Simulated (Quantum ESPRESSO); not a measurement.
# VO2: which magnetic order is lowest, part 2 of 3

Aim: find out which collinear order of VO2 costs least.

Quantum ESPRESSO 7.5; LDA with U = 2.56 eV on V d (ortho-atomic projectors); plane waves with GBRV 1.5 LDA potentials, no spin-orbit coupling.

So far, absolute magnetization (μB): step 2 (run 1 (ferro ++)) 2.86.

The database entry behind the starting cell differs from later determinations by our own check (a about 0.6 % short), so it need not match the best structure at ambient conditions.

**3. Start 2: antiferro +−**

Input file pw.in:

```
&CONTROL
  calculation = 'scf'
  prefix = 'pwscf'
  outdir = './tmp'
  pseudo_dir = './pseudo'
  disk_io = 'nowf'
  tprnfor = .true.
  tstress = .true.
/
&SYSTEM
  ibrav = 0
  nat = 6
  ntyp = 3
  ecutwfc = 40
  ecutrho = 280
  nbnd = 35
  occupations = 'smearing'
  smearing = 'fd'
  degauss = 0.00734986
  nspin = 2
  starting_magnetization(1) = 0.1538
  starting_magnetization(2) = -0.1538
  starting_magnetization(3) = 0
/
&ELECTRONS
  conv_thr = 1.2d-08
  electron_maxstep = 150
  mixing_beta = 0.3
/
ATOMIC_SPECIES
V1     50.9415 v_lda_v1.4.uspp.F.UPF
V2     50.9415 v_lda_v1.4.uspp.F.UPF
O      15.9990 o_lda_v1.2.uspp.F.UPF
CELL_PARAMETERS angstrom
   4.5300000000    0.0000000000    0.0000000000
   0.0000000000    4.5300000000    0.0000000000
   0.0000000000    0.0000000000    2.8690000000
ATOMIC_POSITIONS crystal
V1      0.0000000000    0.0000000000    0.0000000000
V2      0.5000000000    0.5000000000    0.5000000000
O       0.3050000000    0.3050000000    0.0000000000
O       0.1950000000    0.8050000000    0.5000000000
O       0.6950000000    0.6950000000    0.0000000000
O       0.8050000000    0.1950000000    0.5000000000
K_POINTS automatic
8 8 8 0 0 0
HUBBARD {ortho-atomic}
U V1-3d 2.5600
U V2-3d 2.5600
```

Launch:

```bash
$ OMP_NUM_THREADS=1 mpirun -n 2 pw.x -nk 2 -in pw.in > pw.out
```

What it wrote:

```text
[banner, memory and clock lines left out]
Program PWSCF v.7.5 starts

     Message from routine setup:
     using ibrav=0 with symmetry is DISCOURAGED, use correct ibrav instead

     bravais-lattice index     =            0
     lattice parameter (alat)  =       8.5605  a.u.
     unit-cell volume          =     397.3046 (a.u.)^3
     number of atoms/cell      =            6
     number of atomic types    =            3
     number of electrons       =        50.00
     number of Kohn-Sham states=           35
     kinetic-energy cutoff     =      40.0000  Ry
     charge density cutoff     =     280.0000  Ry
     scf convergence threshold =      1.2E-08
     mixing beta               =       0.3000
     number of iterations used =            8  plain     mixing
     Exchange-correlation= SLA  PZ   NOGX NOGC
                           (   1   1   0   0   0   0   0)
     Hubbard projectors: ortho-atomic
     Hubbard parameters of DFT+U (Dudarev formulation) in eV:
     U(V1-3d) =  2.5600
     U(V2-3d) =  2.5600

     Internal variables: lda_plus_u =T, lda_plus_u_kind = 0

     Internal variables: orbital_resolved =F, hub_pot_fix =F, apply_U = F

     celldm(1)=   8.560459  celldm(2)=   0.000000  celldm(3)=   0.000000
     celldm(4)=   0.000000  celldm(5)=   0.000000  celldm(6)=   0.000000

     crystal axes: (cart. coord. in units of alat)
               a(1) = (   1.000000   0.000000   0.000000 )
               a(2) = (   0.000000   1.000000   0.000000 )
               a(3) = (   0.000000   0.000000   0.633333 )

     reciprocal axes: (cart. coord. in units 2 pi/alat)
               b(1) = (  1.000000  0.000000  0.000000 )
               b(2) = (  0.000000  1.000000  0.000000 )
               b(3) = (  0.000000  0.000000  1.578947 )

     PseudoPot. # 1 for V  read from file:
     v_lda_v1.4.uspp.F.UPF
     Pseudo is Ultrasoft + core correction, Zval = 13.0

     PseudoPot. # 2 for V  read from file:
     v_lda_v1.4.uspp.F.UPF
     Pseudo is Ultrasoft + core correction, Zval = 13.0

     PseudoPot. # 3 for O  read from file:
     o_lda_v1.2.uspp.F.UPF
     Pseudo is Ultrasoft + core correction, Zval =  6.0

     atomic species   valence    mass     pseudopotential
     V1               13.00    50.94150     V ( 1.00)
     V2               13.00    50.94150     V ( 1.00)
     O                 6.00    15.99900     O ( 1.00)

     Starting magnetic structure
     atomic species   magnetization
     V1              0.154
     V2             -0.154
     O               0.000

      8 Sym. Ops., with inversion, found

   Cartesian axes

     site n.     atom                  positions (alat units)
         1        V1     tau(   1) = (   0.0000000   0.0000000   0.0000000  )
         2        V2     tau(   2) = (   0.5000000   0.5000000   0.3166667  )
         3        O      tau(   3) = (   0.3050000   0.3050000   0.0000000  )
         4        O      tau(   4) = (   0.1950000   0.8050000   0.3166667  )
         5        O      tau(   5) = (   0.6950000   0.6950000   0.0000000  )
         6        O      tau(   6) = (   0.8050000   0.1950000   0.3166667  )

     number of k points=   105  Fermi-Dirac smearing, width (Ry)=  0.0073

     Number of k-points >= 100: set verbosity='high' to print them.

     Dense  grid:    31373 G-vectors     FFT dimensions: (  45,  45,  30)

     Smooth grid:    13593 G-vectors     FFT dimensions: (  36,  36,  24)

     Check: negative core charge=   -0.000004
     Generating pointlists ...
     new r_m :   0.1732 (alat units)  1.4828 (a.u.) for type    1
     new r_m :   0.1732 (alat units)  1.4828 (a.u.) for type    2
     new r_m :   0.1732 (alat units)  1.4828 (a.u.) for type    3

     Initial potential from superposition of free atoms

     starting charge      49.9979, renormalised to      50.0000

     negative rho (up, down):  5.784E-04 4.207E-04

     STARTING HUBBARD OCCUPATIONS:

     =================== HUBBARD OCCUPATIONS ===================
     ------------------------ ATOM    1 ------------------------
     Tr[ns(  1)] (up, down, total) =   3.00000  0.00000  3.00000
     Atomic magnetic moment for atom   1 =   3.00000
     [... lines left out ...]
     ------------------------ ATOM    2 ------------------------
     Tr[ns(  2)] (up, down, total) =   0.00000  3.00000  3.00000
     Atomic magnetic moment for atom   2 =  -3.00000
     [... lines left out ...]
     Number of occupied Hubbard levels =    6.0000

     Atomic wfc used for Hubbard projectors are orthogonalized

     Starting wfcs are   36 randomized atomic wfcs

     Self-consistent Calculation

     iteration #  1     ecut=    40.00 Ry     beta= 0.30
     Davidson diagonalization with overlap
     ethr =  1.00E-02,  avg # of iterations =  3.7

     =================== HUBBARD OCCUPATIONS ===================
     ------------------------ ATOM    1 ------------------------
     Tr[ns(  1)] (up, down, total) =   1.65610  0.55075  2.20685
     Atomic magnetic moment for atom   1 =   1.10534
     [... lines left out ...]
     ------------------------ ATOM    2 ------------------------
     Tr[ns(  2)] (up, down, total) =   0.55076  1.65568  2.20643
     Atomic magnetic moment for atom   2 =  -1.10492
     [... lines left out ...]
     Number of occupied Hubbard levels =    4.4133

     negative rho (up, down):  6.175E-04 7.332E-04

     total energy              =    -418.74448020 Ry
     estimated scf accuracy    <       2.82808734 Ry

     total magnetization       =     0.00 Bohr mag/cell
     absolute magnetization    =     2.33 Bohr mag/cell

     iteration #  2     ecut=    40.00 Ry     beta= 0.30
     Davidson diagonalization with overlap
     ethr =  5.66E-03,  avg # of iterations =  2.0

     negative rho (up, down):  4.707E-04 7.975E-04

     total energy              =    -419.23809126 Ry
     estimated scf accuracy    <       0.77141659 Ry

     total magnetization       =    -0.00 Bohr mag/cell
     absolute magnetization    =     2.95 Bohr mag/cell

     [... further iterations left out ...]

     iteration # 46     ecut=    40.00 Ry     beta= 0.30
     Davidson diagonalization with overlap
     ethr =  8.34E-11,  avg # of iterations =  1.8

     negative rho (up, down):  1.403E-03 1.158E-03

     total energy              =    -419.39550145 Ry
     estimated scf accuracy    <       0.00000002 Ry

     total magnetization       =     0.00 Bohr mag/cell
     absolute magnetization    =     2.19 Bohr mag/cell

     iteration # 47     ecut=    40.00 Ry     beta= 0.30
     Davidson diagonalization with overlap
     ethr =  3.12E-11,  avg # of iterations =  1.2

     negative rho (up, down):  1.402E-03 1.158E-03

     Magnetic moment per site  (integrated on atomic sphere of radius R)
     atom   1 (R=0.173)  charge=  9.4480  magn=  0.7507
     atom   2 (R=0.173)  charge=  9.4480  magn= -0.7510
     atom   3 (R=0.173)  charge=  5.2754  magn=  0.0498
     atom   4 (R=0.173)  charge=  5.2754  magn= -0.0498
     atom   5 (R=0.173)  charge=  5.2754  magn=  0.0498
     atom   6 (R=0.173)  charge=  5.2754  magn= -0.0498

     End of self-consistent calculation

     =================== HUBBARD OCCUPATIONS ===================
     ------------------------ ATOM    1 ------------------------
     Tr[ns(  1)] (up, down, total) =   2.12079  1.13333  3.25412
     Atomic magnetic moment for atom   1 =   0.98746
     [... lines left out ...]
     ------------------------ ATOM    2 ------------------------
     Tr[ns(  2)] (up, down, total) =   1.13337  2.12072  3.25408
     Atomic magnetic moment for atom   2 =  -0.98735
     [... lines left out ...]
     Number of occupied Hubbard levels =    6.5082

     Number of k-points >= 100: set verbosity='high' to print the bands.

     the Fermi energy is    10.8180 ev

!    total energy              =    -419.39550146 Ry
     estimated scf accuracy    <          7.6E-09 Ry
     smearing contrib. (-TS)   =      -0.00941376 Ry
     internal energy E=F+TS    =    -419.38608771 Ry

     The total energy is F=E-TS. E is the sum of the following terms:
     one-electron contribution =    -160.01409592 Ry
     hartree contribution      =     104.22544406 Ry
     xc contribution           =     -67.34538588 Ry
     ewald contribution        =    -296.62280620 Ry
     Hubbard energy            =       0.37075624 Ry

     total magnetization       =     0.00 Bohr mag/cell
     absolute magnetization    =     2.19 Bohr mag/cell

     convergence has been achieved in  47 iterations

     negative rho (up, down):  1.402E-03 1.158E-03

     Forces acting on atoms (cartesian axes, Ry/au):

     atom    1 type  1   force =     0.00000000    0.00000000    0.00000000
     atom    2 type  2   force =     0.00000000    0.00000000    0.00000000
     atom    3 type  3   force =     0.00727438    0.00727438    0.00000000
     atom    4 type  3   force =    -0.00726481    0.00726481    0.00000000
     atom    5 type  3   force =    -0.00727438   -0.00727438   -0.00000000
     atom    6 type  3   force =     0.00726481   -0.00726481    0.00000000

     Total force =     0.020562     Total SCF correction =     0.000098

     Computing stress (Cartesian axis) and pressure

     negative rho (up, down):  1.402E-03 1.158E-03
          total   stress  (Ry/bohr**3)                   (kbar)     P=      -70.67
  -0.00033785   0.00000013   0.00000000          -49.70        0.02        0.00
   0.00000013  -0.00033785   0.00000000            0.02      -49.70        0.00
   0.00000000   0.00000000  -0.00076551            0.00        0.00     -112.61
```

Run time: 5.1 min. Hardware: 2 MPI ranks of Intel Xeon Platinum 8488C (Sapphire Rapids), shared host; peak memory 0.54 GiB; 10 min of CPU time.

Spin moment in the atom's sphere by atom:

```tsv
atom	spin moment in the atom's sphere (μB)
V1	0.751
V2	-0.751
O3	0.050
O4	-0.050
O5	0.050
O6	-0.050
```

This step gave:

| Property | Result |
| --- | --- |
| smearing term TS | 0.1281 eV |
| pressure | -7.067 GPa |
| magnetization | 0 μB |
| absolute magnetization | 2.191 μB |
| final state | antiferromagnetic |

**4. Start 3: no spin polarisation**

Changes to pw.in since step 3:

```diff
@@ -12,3 +12,3 @@
   nat = 6
-  ntyp = 3
+  ntyp = 2
   ecutwfc = 40
@@ -19,6 +19,2 @@
   degauss = 0.00734986
-  nspin = 2
-  starting_magnetization(1) = 0.1538
-  starting_magnetization(2) = -0.1538
-  starting_magnetization(3) = 0
 /
@@ -30,4 +26,3 @@
 ATOMIC_SPECIES
-V1     50.9415 v_lda_v1.4.uspp.F.UPF
-V2     50.9415 v_lda_v1.4.uspp.F.UPF
+V      50.9415 v_lda_v1.4.uspp.F.UPF
 O      15.9990 o_lda_v1.2.uspp.F.UPF
@@ -38,4 +33,4 @@
 ATOMIC_POSITIONS crystal
-V1      0.0000000000    0.0000000000    0.0000000000
-V2      0.5000000000    0.5000000000    0.5000000000
+V       0.0000000000    0.0000000000    0.0000000000
+V       0.5000000000    0.5000000000    0.5000000000
 O       0.3050000000    0.3050000000    0.0000000000
@@ -47,3 +42,2 @@
 HUBBARD {ortho-atomic}
-U V1-3d 2.5600
-U V2-3d 2.5600
+U V-3d 2.5600
```

What it wrote:

```text
     [... lines left out ...]
Program PWSCF v.7.5 starts
     [... lines left out ...]
     number of atoms/cell      =            6
     [... lines left out ...]
     number of electrons       =        50.00
     number of Kohn-Sham states=           35
     kinetic-energy cutoff     =      40.0000  Ry
     charge density cutoff     =     280.0000  Ry
     scf convergence threshold =      1.2E-08
     [... lines left out ...]
     16 Sym. Ops., with inversion, found ( 8 have fractional translation)
     [... lines left out ...]
     number of k points=    75  Fermi-Dirac smearing, width (Ry)=  0.0073
     [... lines left out ...]
     iteration # 14     ecut=    40.00 Ry     beta= 0.30
     [... lines left out ...]
     Tr[ns(  1)] =   3.28279
     [... lines left out ...]
     Tr[ns(  2)] =   3.28279
     [... lines left out ...]
     the Fermi energy is    11.1218 ev
!    total energy              =    -419.38023007 Ry
     estimated scf accuracy    <          1.7E-09 Ry
     smearing contrib. (-TS)   =      -0.01272916 Ry
     [... lines left out ...]
     convergence has been achieved in  14 iterations
     [... lines left out ...]
     Total force =     0.017286     Total SCF correction =     0.000039
     [... lines left out ...]
          total   stress  (Ry/bohr**3)                   (kbar)     P=     -103.54
     [... lines left out ...]
```

The job ended after 44 s (2 MPI ranks; peak memory 0.29 GiB; 87 s of CPU time).

Read from the output:

| Quantity | Value |
| --- | --- |
| smearing term TS | 0.1732 eV |
| pressure | -10.35 GPa |
| final state | non-magnetic (no spin polarisation) |

**5. What a mistake does**

As a test, an input with a fault in it is run.

Changes to pw.in since step 4:

```diff
@@ -15,3 +15,3 @@
   ecutrho = 280
-  nbnd = 35
+  nbnd = 37
   occupations = 'smearing'
@@ -19,6 +19,8 @@
   degauss = 0.00734986
-/
+  nspin = 2
+  starting_magnetization(1) = 0.1538
+  starting_magnetization(2) = 0
 &ELECTRONS
   conv_thr = 1.2d-08
-  electron_maxstep = 150
+  electron_maxstep = 75
   mixing_beta = 0.3
```

What it wrote:

```text
     [... lines left out ...]
Program PWSCF v.7.5 starts
     Error in routine  read_namelists (1):
      bad line in namelist &system: "&ELECTRONS" (error could be in the previous line)
 %%%%%%%%%%%%%%%%%%%%%%%%%%%%%%%%%%%%%%%%%%%%%%%%%%%%%%%%%%%%%%%%%%%%%%%%%%%%%%
     stopping ...
```

The job ended after 0.65 s (2 MPI ranks; peak memory 0.06 GiB).

The input was rejected at the start.

The program's message: “read_namelists (1): bad line in namelist &system: "&ELECTRONS" (error could be in the previous line)”

The fault put into the input: a namelist without its slash.

**6. The states side by side**

An order is kept where moments of 0.15 μB or more survive with the typed signs; meshes match where a doubled cell samples the same k points as the first cell.

Orders:

```tsv
start	final state	typed order kept	energy over the lowest (meV a seeded atom)	largest site moment (μB)	net moment (μB a cell of the first run)	mesh matched	CPU time (s)
ferro ++	ferromagnetic	yes	0	0.9137	2	yes	232
antiferro +-	antiferromagnetic	yes	134	0.751	0	yes	612.8
no spin polarisation	non-magnetic	-	237.9	0	0	yes	86.86
```

**7. The lowest state again, with its states saved**

Changes to pw.in since step 5:

```diff
@@ -5,3 +5,3 @@
   pseudo_dir = './pseudo'
-  disk_io = 'nowf'
+  disk_io = 'low'
   tprnfor = .true.
@@ -11,2 +11,3 @@
   ibrav = 0
+  celldm(1) = 8
   nat = 6
@@ -15,3 +16,3 @@
   ecutrho = 280
-  nbnd = 37
+  nbnd = 41
   occupations = 'smearing'
@@ -22,5 +23,6 @@
   starting_magnetization(2) = 0
+/
 &ELECTRONS
   conv_thr = 1.2d-08
-  electron_maxstep = 75
+  electron_maxstep = 150
   mixing_beta = 0.3
@@ -30,6 +32,6 @@
 O      15.9990 o_lda_v1.2.uspp.F.UPF
-CELL_PARAMETERS angstrom
-   4.5300000000    0.0000000000    0.0000000000
-   0.0000000000    4.5300000000    0.0000000000
-   0.0000000000    0.0000000000    2.8690000000
+CELL_PARAMETERS alat
+   1.0700574180693    0.0000000000000    0.0000000000000
+   0.0000000000000    1.0700574180693    0.0000000000000
+   0.0000000000000    0.0000000000000    0.6777030314439
 ATOMIC_POSITIONS crystal
```

What it wrote:

```text
     [... lines left out ...]
Program PWSCF v.7.5 starts
     [... lines left out ...]
     number of atoms/cell      =            6
     [... lines left out ...]
     number of electrons       =        50.00
     number of Kohn-Sham states=           41
     kinetic-energy cutoff     =      40.0000  Ry
     charge density cutoff     =     280.0000  Ry
     scf convergence threshold =      1.2E-08
     [... lines left out ...]
     16 Sym. Ops., with inversion, found ( 8 have fractional translation)
     [... lines left out ...]
     number of k points=    75  Fermi-Dirac smearing, width (Ry)=  0.0073
     [... lines left out ...]
     iteration # 19     ecut=    40.00 Ry     beta= 0.30
     [... lines left out ...]
     Magnetic moment per site  (integrated on atomic sphere of radius R)
     atom   1 (R=0.185)  charge=  9.4500  magn=  0.9137
     atom   2 (R=0.185)  charge=  9.4500  magn=  0.9137
     atom   3 (R=0.185)  charge=  5.2759  magn= -0.0990
     atom   4 (R=0.185)  charge=  5.2759  magn= -0.0990
     atom   5 (R=0.185)  charge=  5.2759  magn= -0.0990
     atom   6 (R=0.185)  charge=  5.2759  magn= -0.0990
     [... lines left out ...]
     Tr[ns(  1)] (up, down, total) =   2.23954  1.00999  3.24953
     [... lines left out ...]
     Tr[ns(  2)] (up, down, total) =   2.23954  1.00999  3.24953
     [... lines left out ...]
     the Fermi energy is    10.6212 ev
!    total energy              =    -419.41520432 Ry
     estimated scf accuracy    <       0.00000001 Ry
     smearing contrib. (-TS)   =      -0.00903323 Ry
     [... lines left out ...]
     total magnetization       =     2.00 Bohr mag/cell
     absolute magnetization    =     2.86 Bohr mag/cell
     convergence has been achieved in  19 iterations
     [... lines left out ...]
     Total force =     0.038333     Total SCF correction =     0.000047
     [... lines left out ...]
          total   stress  (Ry/bohr**3)                   (kbar)     P=      -64.67
     [... lines left out ...]
```

Run time: 2 min. Hardware: 2 MPI ranks; peak memory 0.41 GiB; 4.1 min of CPU time.

Read from the output:

* smearing term TS: 0.1229 eV
* pressure: -6.467 GPa
* magnetization: 2 μB
* absolute magnetization: 2.858 μB
* final state: ferromagnetic
* largest moment: 0.9137 μB

(Continued in part 3 of 3.)

[Logs and program files are shortened in this print: banners, set-up blocks, solver, clock and traceback lines can be left out without a mark of their own.]

[Logs are printed without paths, hosts, clocks, repeated set-up lines and the standing remarks that a program may print on its own settings, such as how far it seeks lower states.]

[Hosts, paths, dates, database ids (printed as entryN), source tags and the programs' standing remarks are cut or masked in the printed files.]

[Where a cell is said to come from a database of computed structures, the database is the Materials Project.]
